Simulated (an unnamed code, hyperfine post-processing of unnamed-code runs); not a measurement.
# Li2FeP2O7: isotropic lines and sites in a paramagnetic 7Li spectrum

Calculated values: DFT, r2SCAN, plane-wave PAW, default files (PAW set soft_2), collinear spin, scalar-relativistic (unnamed code), contact and point-dipole shifts scaled to 320 K with Θ = 0 K (a pure Curie law); spin-only moments, above the ordering temperature.

```
Fe P O Li
1.0
     7.31750   -2.85016    0.00000
     7.31750    2.85016    0.00000
    -3.81005    0.00000    6.98178
Fe P O Li
2 4 14 4
Cartesian
  0.0000 0.0000 0.0000
  -1.9050 0.0000 3.4909
  3.2732 0.8399 4.4298
  7.5518 -0.8399 2.5520
  5.1782 -0.8399 0.9389
  5.6467 0.8399 6.0429
  6.5937 -0.2396 6.4719
  2.3262 -0.2396 4.0008
  2.0481 -1.5492 6.7387
  4.5924 -1.8839 1.9066
  4.2313 0.2396 0.5099
  6.3650 -0.0931 1.7454
  6.8718 -1.5492 3.7339
  2.6874 1.8839 5.3975
  6.2325 1.8839 5.0752
  3.9531 1.5492 3.2479
  8.4987 0.2396 2.9810
  8.1376 -1.8839 1.5843
  4.4600 0.0931 5.2363
  8.7769 1.5492 0.2430
  10.9219 -0.8795 1.2867
  -0.0970 0.8795 5.6951
  9.0169 0.8795 4.7775
  1.8080 -0.8795 2.2042
```

7Li MAS at 11.7 T (193.6 MHz), 20 kHz, 320 K; contact and dipolar shift alone, no orbital or quadrupolar part; lines under 1.5 % of the strongest are left out. NMR lines, with heights relative to the strongest:

```
position (ppm)  intensity
        -982.5        1.6
        -879.2        5.3
        -775.9         16
        -672.6         39
        -569.3         73
        -466.0        100
        -362.7         91
        -259.4         75
        -156.1         48
         -52.9         46
          50.4         37
         153.7         41
         257.0         40
         360.3         30
         463.6         33
         566.9         38
         670.2         24
         773.5         25
         876.8         30
         980.1         35
        1083.4         29
        1186.7         19
        1290.0         10
        1393.3        4.7
        1496.6        1.9
```

Q: Find the isotropic shifts among the lines and assign them to the Li sites.

Sidebands are spaced by 103 ppm (the spinning rate over the resonance of 193.6 MHz). An isotropic line need not be the tallest: it is the area-weighted centre of its own family of sidebands, and the one that stays put when the rate is changed. Isotropic shifts: 50 ppm for atom 21 and the 3 atoms equivalent to it (1 Fe through links of 90 to 96° (2)), reduced anisotropy 1277 ppm.

Cost of the run (unnamed code, SCF and fields at the nuclei, r2SCAN, spin-polarised, Li2FeP2O7, 24 atoms, k-mesh 5×5×4, cutoff 500 eV): 1.9 min of wall time on 4 threads of Intel Xeon Platinum 8488C (Sapphire Rapids), shared host.

[Logs are printed without paths, hosts, clocks, repeated set-up lines and the standing remarks that a program may print on its own settings, such as how far it seeks lower states.]

[Hosts, paths, dates, database ids (printed as entryN), source tags and the programs' standing remarks are cut or masked in the printed files.]
